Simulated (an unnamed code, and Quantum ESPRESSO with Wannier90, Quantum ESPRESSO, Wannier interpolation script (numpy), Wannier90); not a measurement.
# MoP: Hall conductivities by two programs

Aim: run one cell of MoP through two programs and see how far the Hall conductivities agree.

Main program and level: unnamed code, and Quantum ESPRESSO with Wannier90; PBEsol, plane waves, spinors with spin–orbit coupling; Wannier interpolation.

## 1. The starting structure

It takes space group P-6m2 (No. 187, hexagonal). The conventional cell has a = 3.223 Å, b = 3.223 Å, c = 3.191 Å, α = 90.00°, β = 90.00°, γ = 120.00°. Nearest to Mo lie 6 P at 2.45 Å. Nearest to P lie 6 Mo at 2.45 Å. Farther neighbours are not listed.

The cell is taken from the Crystallography Open Database. 

## 2. Self-consistent run, the unnamed code

A spin Hall current needs spin–orbit coupling here, so the states are spinors from the start. The run fixes the density and the energy scale for the windows of the Wannier step. A path through the zone is solved too, as a test for the model.

Input file input.yaml:

```yaml
crystal:
  lattice:
    - [3.223, 0.0, 0.0]
    - [-1.6115, 2.7911998764, 0.0]
    - [0.0, 0.0, 3.191]
  atoms:
    - { symbol: Mo, position: [0.0, 0.0, 0.0] }
    - { symbol: P, position: [0.3333333333, 0.6666666667, 0.5] }
kpoints:
  mp_grid: { grid: [8, 8, 7] }
  band_path:
    path:
      - [0.0, 0.0, 0.0]
      - [0.5, 0.0, 0.0]
      - [0.3333333333, 0.3333333333, 0.0]
      - [0.0, 0.0, 0.0]
      - [0.0, 0.0, 0.5]
      - [0.5, 0.0, 0.5]
    npoints: 15
scf:
  occupations: { method: fermi_dirac, width: 0.05 }
  n_extra_bands: 17
  max_iter: 120
hamiltonian:
  xc: pbesol
magnetization:
  noncollinear: true
  spin_orbit: true
output:
  write_bands: true
  eigenvalues: true
checkpoint:
  write: ck
basis:
  ecutwfc: "800 eV"
```

Run with:

```sh
$ dft run input.yaml --threads 2 --pin off --max-ram 6144MiB --backend cpu --events-out ev --progress --plain --runs-dir out
```

Numbers of over 12 decimals in the logs are rounded to 6 here.

Output:

```text
scf.n_extra_bands = 17 over 19 filled bands (N_el = 19.0): the run solves 36 bands
Engine: dft, aarch64-unknown-linux-gnu
Pseudopotentials: kind: paw_fr
Pseudopotential: Mo, paw_fr, valence charge 14, recommended cutoff 420 eV (normal), Mo.paw#standard-fr
Pseudopotential: P, paw_fr, valence charge 5, recommended cutoff 420 eV (normal), P.paw#standard-fr
Functional definition: PBEsol
[...]
k-point 0: bands = [... 15 lower, 13.8807, 16.4567, 16.4567, 17.3847, 17.3847, 17.4834, 17.4834, 21.2803, ... 13 higher]
  k-point 1: bands = [... 15 lower, 14.0307, 16.3844, 16.3844, 16.7007, 16.7007, 16.7144, 16.8007, 21.6861, ... 13 higher]
  k-point 2: bands = [... 15 lower, 14.3650, 15.6710, 15.7325, 15.7325, 15.8083, 17.1023, 17.1023, 21.1589, ... 13 higher]
  k-point 39: bands = [... 15 lower, 13.6296, 15.7072, 15.7553, 18.7260, 18.7394, 20.2198, 20.2414, 20.5962, ... 13 higher]
[key lines of the parts left out:]
SCF converged after 7 iterations
Magnetization: |M| = 0.0000 μB,  M = (+0.0000, +0.0000, +0.0000) μB
Free energy (F): -5640.191382 eV
Fermi energy:    17.216483 eV
```

Elapsed: 40 s, on 2 threads of Arm Neoverse N1, shared host; peak memory 0.55 GiB; 78 s of CPU time.

Read from the output:

| Quantity | Value |
| --- | --- |
| Fermi energy | 17.22 eV |

The run, held to time reversal, converged; its Fermi energy lies at 17.22 eV on this program's zero.

## 3. Wannier functions

The dense sums are done on a tight-binding model made from this coarse mesh. The frozen window covers the Fermi energy, where the model has to be best; the outer window reaches high to give the trial orbitals states to project on.

Trial orbitals: Mo 5s, Mo 5p, Mo 4d, P 3s and P 3p (26 spinor functions). The windows are counted from the Fermi energy of the run before: outer to 42.1 eV above it, frozen to 3.0 eV.

input.yaml, the sections that differ from step 2:

```yaml
kpoints:
  mp_grid: { grid: [8, 8, 7] }
checkpoint:
  read: ck
output:
  wannier:
    kmesh: [5, 5, 4]
    projections:
      - { species: Mo, l: s, shell: 5 }
      - { species: Mo, l: p, shell: 5 }
      - { species: Mo, l: d, shell: 4 }
      - { species: P, l: s, shell: 3 }
      - { species: P, l: p, shell: 3 }
    seedname: w
    disentanglement: { window: [3.09, 59.34], frozen_window: [3.09, 20.22] }
# crystal, scf, hamiltonian, magnetization, basis: as in step 2
```

Output:

```text
Mo: the file doesn't list 5p, so it is added from the neutral free atom; the dataset's partial waves leave at most 2.4e-3 of an orbital's norm unspanned inside its sphere
[...]
Crystal: 2 atoms, lattice volume = 28.706 Å³
Basis set: ecut = 800 eV, 1497 PW (Γ)
Bands: 36, of which v1, the nominal top of the filled ones, is band 19 counted from 1 (18 counted from 0)
[...]
k-point 0: bands = [... 15 lower, 13.8807, 16.4566, 16.4566, 17.3847, 17.3847, 17.4834, 17.4834, 21.2803, ... 13 higher]
  k-point 1: bands = [... 15 lower, 14.0307, 16.3844, 16.3844, 16.7008, 16.7008, 16.7144, 16.8007, 21.6861, ... 13 higher]
  k-point 2: bands = [... 15 lower, 14.3650, 15.6711, 15.7326, 15.7326, 15.8084, 17.1024, 17.1024, 21.1589, ... 13 higher]
  k-point 39: bands = [... 15 lower, 13.6296, 15.7072, 15.7553, 18.7261, 18.7395, 20.2198, 20.2415, 20.5963, ... 13 higher]
[key lines of the parts left out:]
SCF converged after 2 iterations
Magnetization: |M| = 0.0000 μB,  M = (+0.0000, +0.0000, +0.0000) μB
Free energy (F): -5640.191382 eV
Fermi energy:    17.216501 eV
```

Elapsed: 83 s, on 2 threads; peak memory 0.89 GiB.

The run warns that some states missed the solver's threshold; the test on the path below shows whether that reached the model.

The run wrote the overlaps, projections and energies for the next step.

## 4. Sums over the zone

Now the model is summed over the zone. Several meshes show the convergence; the finer ones use the symmetry of the state to skip equivalent points.

A script picks the subspace from the projections, lowers the spread by a short descent, and takes spin and orbital operators from the orthonormalised projections. Pairs of states closer than 0.02 eV are damped in the spin and orbital sums (the key broadening serves the optics alone). Meshes are rounded to multiples of the Wannier mesh, and the results are averaged over the point group, which imposes its zeros and equalities. The tops of the windows are set anew from the energies on the Wannier mesh. 

Input file berry.in:

```
seed = w
model = projections
fermi_energy = 17.21648
temperature = 300
threads = 2
electrons = 11
meshes = 30 30 24  60 60 48  95 95 76
reduce_mesh = true
outer_window = 3.09 58.33
frozen_window = 3.09 20.22
subspace_iterations = 15
spread_steps = 150
start = atomic
broadening = 0.1
plane = -0.5 -0.5 -0.0  1 0 0  0 1 0
plane_points = 61
node_window = 0.2
node_mesh = 14
bands_file = bands.tsv
path = 0 0 0  0.5 0 0  0.33333333 0.33333333 0  0 0 0  0 0 0.5  0.5 0 0.5
check_window = 1.5
```

Run with:

```sh
$ python berry.py berry.in
```

Output:

```text
Wannier interpolation of Berry-phase quantities

 bands 78, functions 26, k-points 100 (5 5 4), neighbours 8
 states in the outer window: 60 to 68; frozen: 14 to 18
 subspace: Omega_I = 22.3661 A^2 after 15 iterations; least singular value of the projections 7.88e-02; spread descent 150 steps; share on the trial orbitals 0.9799
 total spread 28.4337 A^2
   n      centre (A)                     spread (A^2)
   1    0.2854    0.5534   -0.0820     1.2159
   2   -0.2130    0.5233    0.0607     1.2038
   3    0.1692    0.2579    0.6326     1.2205
   4   -0.1960    0.2544   -0.6222     1.2161
   5   -0.7233    0.4803   -0.1329     1.2223
   6    0.7449    0.4667    0.1132     1.2213
[...]
sums are averaged over 24 operations of the point group (12 with time reversal)
 Fermi level of the model for 11 electrons at 300 K: 17.1323 eV (-84 meV from the typed one)

 bands on the path within 1.5 eV of the Fermi level: miss against the run's own, r.m.s. 23.1 meV, largest 177 meV (639 levels)
 model ready after 32 s

 anomalous Hall conductivity at the Fermi level (S/cm)
   mesh            T = 0: yz          zx          xy    |  T: yz          zx          xy       seconds   points summed
   30   30   24          0.0         0.0         0.0  |         0.0         0.0         0.0      23.4     21600
   60   60   48          0.0         0.0         0.0  |         0.0         0.0         0.0      14.4     13300
   95   95   76          0.0         0.0         0.0  |         0.0         0.0         0.0      43.1     40000
 mesh 30 30 24: spin Hall z:xy x:yz y:zx     244.8     228.0     107.4; orbital    1906.2    2476.7    3292.7; Nernst   0.000   0.000   0.000
 mesh 60 60 48: spin Hall z:xy x:yz y:zx     272.3     241.9      14.6; orbital    1911.9    2473.1    3301.8; Nernst   0.000   0.000   0.000
 mesh 95 95 76: spin Hall z:xy x:yz y:zx     270.4     242.1      15.9; orbital    1915.8    2473.5    3300.7; Nernst   0.000   0.000   0.000
 largest part removed by the averaging on the shifted mesh 30 30 24 (noise of model and mesh): ahc 3, shc 59, ohc 36

 at the Fermi level, T = 300 K: states below 11.000, density of states 0.794 /eV a cell
[...]
plasma energies xx yy zz (eV):    5.139    5.139    5.990
[...]
spin Hall conductivity ((hbar/e) S/cm); rows current, columns field
   x         0.0        0.0        0.0
             0.0        0.0      242.1
             0.0      -15.9        0.0
   y         0.0        0.0     -242.1
             0.0        0.0        0.0
            15.9        0.0        0.0
   z         0.0      270.4        0.0
          -270.4        0.0        0.0
             0.0        0.0        0.0
 orbital (atom-centred) Hall conductivity ((hbar/e) S/cm); rows current, columns field
   x         0.0        0.0        0.0
             0.0        0.0     2473.5
             0.0    -3300.7        0.0
   y         0.0        0.0    -2473.5
             0.0        0.0        0.0
          3300.7        0.0        0.0
   z         0.0     1915.8        0.0
         -1915.8        0.0        0.0
             0.0        0.0        0.0
[...]
curvature map on 61 x 61 points: largest |Omega| x y z (A^2)        2.6        5.5      115.1

 touching points of neighbouring bands within 0.2 eV: 5 found (2 s; the search isn't exhaustive)
    k (fractional)              lower band  E-EF (eV)  Chern number
   0.2000   0.0000   0.0000       11       0.042 line or unresolved
   0.0000  -0.2000   0.0000       11       0.042 line or unresolved
   0.2000  -0.2000   0.0000       11       0.042 line or unresolved
  -0.2000   0.0000   0.0000       11       0.042 line or unresolved
  -0.2000   0.2000   0.0000       11       0.042 line or unresolved

 done after 120 s
```

Wall time 2 min (2 threads); peak memory 0.41 GiB; 3.5 min of CPU time.

Counting electrons on the dense mesh moves the Fermi energy by -84 meV from the typed one; the mesh and smearing of the self-consistent run and the miss of the model all enter. All sums of the script use the moved value.

The model follows the run's bands within 1.5 eV of the Fermi energy to 23 meV r.m.s. and 177 meV at worst, inside the 50 and 400 meV that were set as limits.

On the meshes from coarse to fine the spin Hall component z:xy at 300 K reads 245, 272 and 270 (hbar/e) S/cm. The last step changes it by under 1 %.

T = 300 K, mesh [95, 95, 76]. Spin Hall conductivity against shift of the Fermi energy, zero at the neutral filling; values in (hbar/e) S/cm:

| shift of the Fermi energy (eV) | z:xy | x:yz | y:zx |
| --- | --- | --- | --- |
| -1.50 | -101 | -139 | -257 |
| -1.40 | -54.1 | -263 | -225 |
| -1.35 | -35.7 | -310 | -219 |
| -1.25 | -13.8 | -347 | -258 |
| -1.20 | -5.4 | -368 | -248 |
| -1.10 | 18.6 | -323 | -248 |
| -1.00 | 47.5 | -124 | -156 |
| -0.95 | 53.1 | -44.2 | -109 |
| -0.85 | 77.4 | 197 | 165 |
| -0.75 | 82.8 | 267 | 237 |
| -0.70 | 76.6 | 275 | 266 |
| -0.60 | 81 | 309 | 264 |
| -0.55 | 103 | 337 | 285 |
| -0.45 | 142 | 387 | 262 |
| -0.35 | 176 | 383 | 192 |
| -0.30 | 190 | 363 | 132 |
| -0.20 | 214 | 311 | 72 |
| -0.10 | 239 | 270 | 41.3 |
| -0.05 | 255 | 257 | 23.6 |
| 0.00 | 270 | 242 | 15.9 |
| 0.05 | 288 | 228 | 6.5 |
| 0.10 | 301 | 209 | -9.9 |
| 0.20 | 334 | 184 | -29.4 |
| 0.30 | 374 | 171 | -37.7 |
| 0.35 | 360 | 172 | -39.6 |
| 0.45 | 298 | 160 | -37.6 |
| 0.55 | 249 | 123 | -29.6 |
| 0.60 | 233 | 93.7 | -17.1 |
| 0.70 | 166 | 28.7 | 7 |
| 0.75 | 118 | 3.9 | -4.4 |
| 0.85 | 36.9 | -13.1 | -47.2 |
| 0.95 | -11 | -14.7 | -72.8 |
| 1.00 | -32.4 | -20.9 | -75.1 |
| 1.10 | -120 | -42.9 | -48.3 |
| 1.20 | -217 | -58.2 | 11.9 |
| 1.25 | -230 | -54.3 | 37.5 |
| 1.35 | -129 | 4.4 | 102 |
| 1.40 | -62.8 | 17.2 | 118 |
| 1.50 | -7.9 | -85.5 | 167 |

## 5. The state with spin–orbit coupling, Quantum ESPRESSO

The second program starts from the same cell.

Input file scf.in:

```
&control
  calculation = 'scf', prefix = 'w', outdir = './tmp', pseudo_dir = './pseudo'
/
&system
  ibrav = 0, nat = 2, ntyp = 2
  ecutwfc = 68
  occupations = 'smearing', smearing = 'gauss', degauss = 0.009996
  nbnd = 37
  noncolin = .true., lspinorb = .true.
/
&electrons
  conv_thr = 1e-09, mixing_beta = 0.4, mixing_mode = 'plain', electron_maxstep = 100
/
CELL_PARAMETERS angstrom
 3.22300000 0.00000000 0.00000000
 -1.61150000 2.79119988 0.00000000
 0.00000000 0.00000000 3.19100000
ATOMIC_SPECIES
 Mo 1.0 Mo.upf
 P 1.0 P.upf
ATOMIC_POSITIONS crystal
 Mo 0.00000000 0.00000000 0.00000000
 P 0.33333333 0.66666667 0.50000000
K_POINTS automatic
 6 6 5 0 0 0
```

Run with:

```sh
$ OMP_NUM_THREADS=1 mpirun -n 2 pw.x -nk 2 -in scf.in > scf.out
```

Output:

```text
[excerpt: banner, timings and solver notes left out]
Program PWSCF v.7.5 starts
     bravais-lattice index     =            0
     lattice parameter (alat)  =       6.0906  a.u.
     unit-cell volume          =     193.7201 (a.u.)^3
     number of atoms/cell      =            2
     number of atomic types    =            2
     number of electrons       =        19.00
     number of Kohn-Sham states=           37
[...]
Called by electrons:
     Called by c_bands:
     Called by *egterg:
     Called by h_psi:
     General routines
     Parallel routines
=------------------------------------------------------------------------------=
   JOB DONE.
=------------------------------------------------------------------------------=
=------------------------------------------------------------------------------=
   JOB DONE.
=------------------------------------------------------------------------------=
[key lines of the parts left out:]
!    total energy              =    -154.49553019 Ry
the Fermi energy is    17.3139 ev
convergence has been achieved in   9 iterations
```

Read from the output:

```
Fermi energy : 17.31 eV
```

The run, held to time reversal, converged; its Fermi energy lies at 17.31 eV on this program's zero.

## 6. Non-self-consistent run

This interface needs every point of a uniform mesh, without symmetry, and many empty states for the outer window.

Input file nscf.in:

```
&control
  calculation = 'nscf', prefix = 'w', outdir = './tmp', pseudo_dir = './pseudo', verbosity = 'low'
/
&system
  ibrav = 0, nat = 2, ntyp = 2
  ecutwfc = 68
  occupations = 'smearing', smearing = 'gauss', degauss = 0.009996
  nbnd = 62
  noncolin = .true., lspinorb = .true.
  nosym = .true., noinv = .true.
/
&electrons
  conv_thr = 1e-09, mixing_beta = 0.4, mixing_mode = 'plain', electron_maxstep = 100, diago_full_acc = .true.
/
CELL_PARAMETERS angstrom
 3.22300000 0.00000000 0.00000000
 -1.61150000 2.79119988 0.00000000
 0.00000000 0.00000000 3.19100000
ATOMIC_SPECIES
 Mo 1.0 Mo.upf
 P 1.0 P.upf
ATOMIC_POSITIONS crystal
 Mo 0.00000000 0.00000000 0.00000000
 P 0.33333333 0.66666667 0.50000000
K_POINTS crystal
100
 0.0000000000 0.0000000000 0.0000000000 0.01000000
 0.0000000000 0.0000000000 0.2500000000 0.01000000
 0.0000000000 0.0000000000 0.5000000000 0.01000000
 ... (the rest of the uniform mesh)
```

Run with:

```sh
$ OMP_NUM_THREADS=1 mpirun -n 2 pw.x -nk 2 -in nscf.in > nscf.out
```

Output:

```text
[excerpt: banner, timings and solver notes left out]
[banner, memory and clock lines left out]
     bravais-lattice index     =            0
     lattice parameter (alat)  =       6.0906  a.u.
     unit-cell volume          =     193.7201 (a.u.)^3
     number of atoms/cell      =            2
     number of atomic types    =            2
     number of electrons       =        19.00
     number of Kohn-Sham states=           62
     kinetic-energy cutoff     =      68.0000  Ry
     charge density cutoff     =     272.0000  Ry
[...]
Dense  grid:    14659 G-vectors     FFT dimensions: (  32,  32,  32)
     The potential is recalculated from file :
     ./tmp/w.save/charge-density
     Starting wfcs are   28 randomized atomic wfcs +   34 random wfcs
     Band Structure Calculation
     End of band structure calculation
     Number of k-points >= 100: set verbosity='high' to print the bands.
     the Fermi energy is    17.3574 ev
     (compare with:    17.3139 eV, computed in scf)
     XML data file, pseudopotentials, collected wavefunctions
```

Hardware: 2 MPI ranks.

## 7. Overlaps, projections and spin matrices

Overlaps between neighbouring points give spreads and the position operator; the spin matrices serve the spin current.

Input file pw2wan.in:

```
&inputpp
  outdir = './tmp', prefix = 'w', seedname = 'w'
  write_mmn = .true., write_amn = .true., write_spn = .true., spn_formatted = .true.
/
```

Run with:

```sh
$ OMP_NUM_THREADS=1 mpirun -n 2 pw2wannier90.x -in pw2wan.in > pw2wannier90.out
```

Output:

```text
[excerpt: banner, timings and solver notes left out]
[banner, memory and clock lines left out]
     Reading nscf_save data
     ./tmp/w.save/
     IMPORTANT: XC functional enforced from input :
     Exchange-correlation= PBESOL
                           (   1   4  10   8   0   0   0)
     Any further DFT definition will be discarded
     Please, verify this is what you really want
     Reading collected, re-writing distributed wavefunctions
      Spin CASE ( non-collinear )
  Wannier mode is: standalone
  -----------------
  *** Reading nnkp
  -----------------
[...]
0.000000    0.000000    0.000000  1  1  1    1.000000
[... cut ...]
  *** Compute  A projections
  Number of local k points =      100
  AMN calculated
  ---------------
  *** Compute  M
  ---------------
  Number of local k points =      100
  MMN calculated
  ------------------
  *** Compute  Spin
  ------------------
  Number of local k points =      100
  SPIN calculated
  *** Orbital terms are not computed
  *** SHC terms are not computed
  ----------------
  *** Write bands
  ----------------
  *** Plot info is not printed
  *** Parity info is not printed
  ------------
  *** Stop pp
  ------------
     Internal routines:
     Internal routines:
```

Hardware: 2 MPI ranks.

## 8. Wannier90

The subspace is chosen for smoothness across the zone with the frozen states kept; with no localisation steps the functions are the projections of the trial orbitals on that subspace.

Input file w.win:

```
num_wann = 26
num_bands = 54
exclude_bands = 1-8
dis_win_max = 49.8
dis_froz_max = 20.31
dis_num_iter = 100
dis_conv_tol = 1e-7
dis_mix_ratio = 0.8
num_iter = 0
conv_tol = 1e-6
conv_window = 4
num_print_cycles = 50
guiding_centres = true
spinors = true
spn_formatted = true
write_u_matrices = true
begin projections
f=0.000000,0.000000,0.000000:s;p;d
f=0.333333,0.666667,0.500000:s;p
end projections
begin unit_cell_cart
ang
 3.22300000 0.00000000 0.00000000
 -1.61150000 2.79119988 0.00000000
 0.00000000 0.00000000 3.19100000
end unit_cell_cart
begin atoms_frac
Mo 0.00000000 0.00000000 0.00000000
P 0.33333333 0.66666667 0.50000000
end atoms_frac
mp_grid = 5 5 4
begin kpoints
 0.0000000000 0.0000000000 0.0000000000
 0.0000000000 0.0000000000 0.2500000000
 0.0000000000 0.0000000000 0.5000000000
 ... (the rest of the uniform mesh)
end kpoints
```

Run with:

```sh
$ OMP_NUM_THREADS=1 mpirun -n 2 wannier90.x w > wannier90.out
```

Output:

```text
[excerpt: banners, tables of k-points and intermediate centres left out]
                                    SYSTEM
                                    ------
                              Lattice Vectors (Ang)
                    a_1     3.223000   0.000000   0.000000
                    a_2    -1.611500   2.791200   0.000000
                    a_3     0.000000   0.000000   3.191000
                   Unit Cell Volume:      28.70635  (Ang^3)
                        Reciprocal-Space Vectors (Ang^-1)
                    b_1     1.949483   1.125535  -0.000000
[...]
 All done: wannier90 exiting
```

Hardware: 2 MPI ranks.

Wannier90's subspace iteration was stopped at its cap, which is common practice; the check of the interpolation is the first test of the model.

This step gave:

| Item | Value |
| --- | --- |
| gauge-invariant spread | 23.89 Å² |
| diagonal spread | 0.05646 Å² |
| off-diagonal spread | 18.41 Å² |
| total spread | 42.35 Å² |

Interpolated by postw90 (geninterp) along a path through the zone, the model misses the run's bands near the Fermi energy by 17 meV r.m.s. (68 meV at most).

[end of part 1 of 2]

[Logs and program files are shortened in this print: banners, set-up blocks, solver, clock and traceback lines can be left out without a mark of their own.]

[Logs are printed without paths, hosts, clocks, repeated set-up lines and the standing remarks that a program may print on its own settings, such as how far it seeks lower states.]

[Hosts, paths, dates, database ids (printed as entryN), source tags and the programs' standing remarks are cut or masked in the printed files.]

[Where a cell is said to come from a database of computed structures, the database is the Materials Project.]

[Lattice constants of own cells that a recipe calls measured were typed without a cited source.]
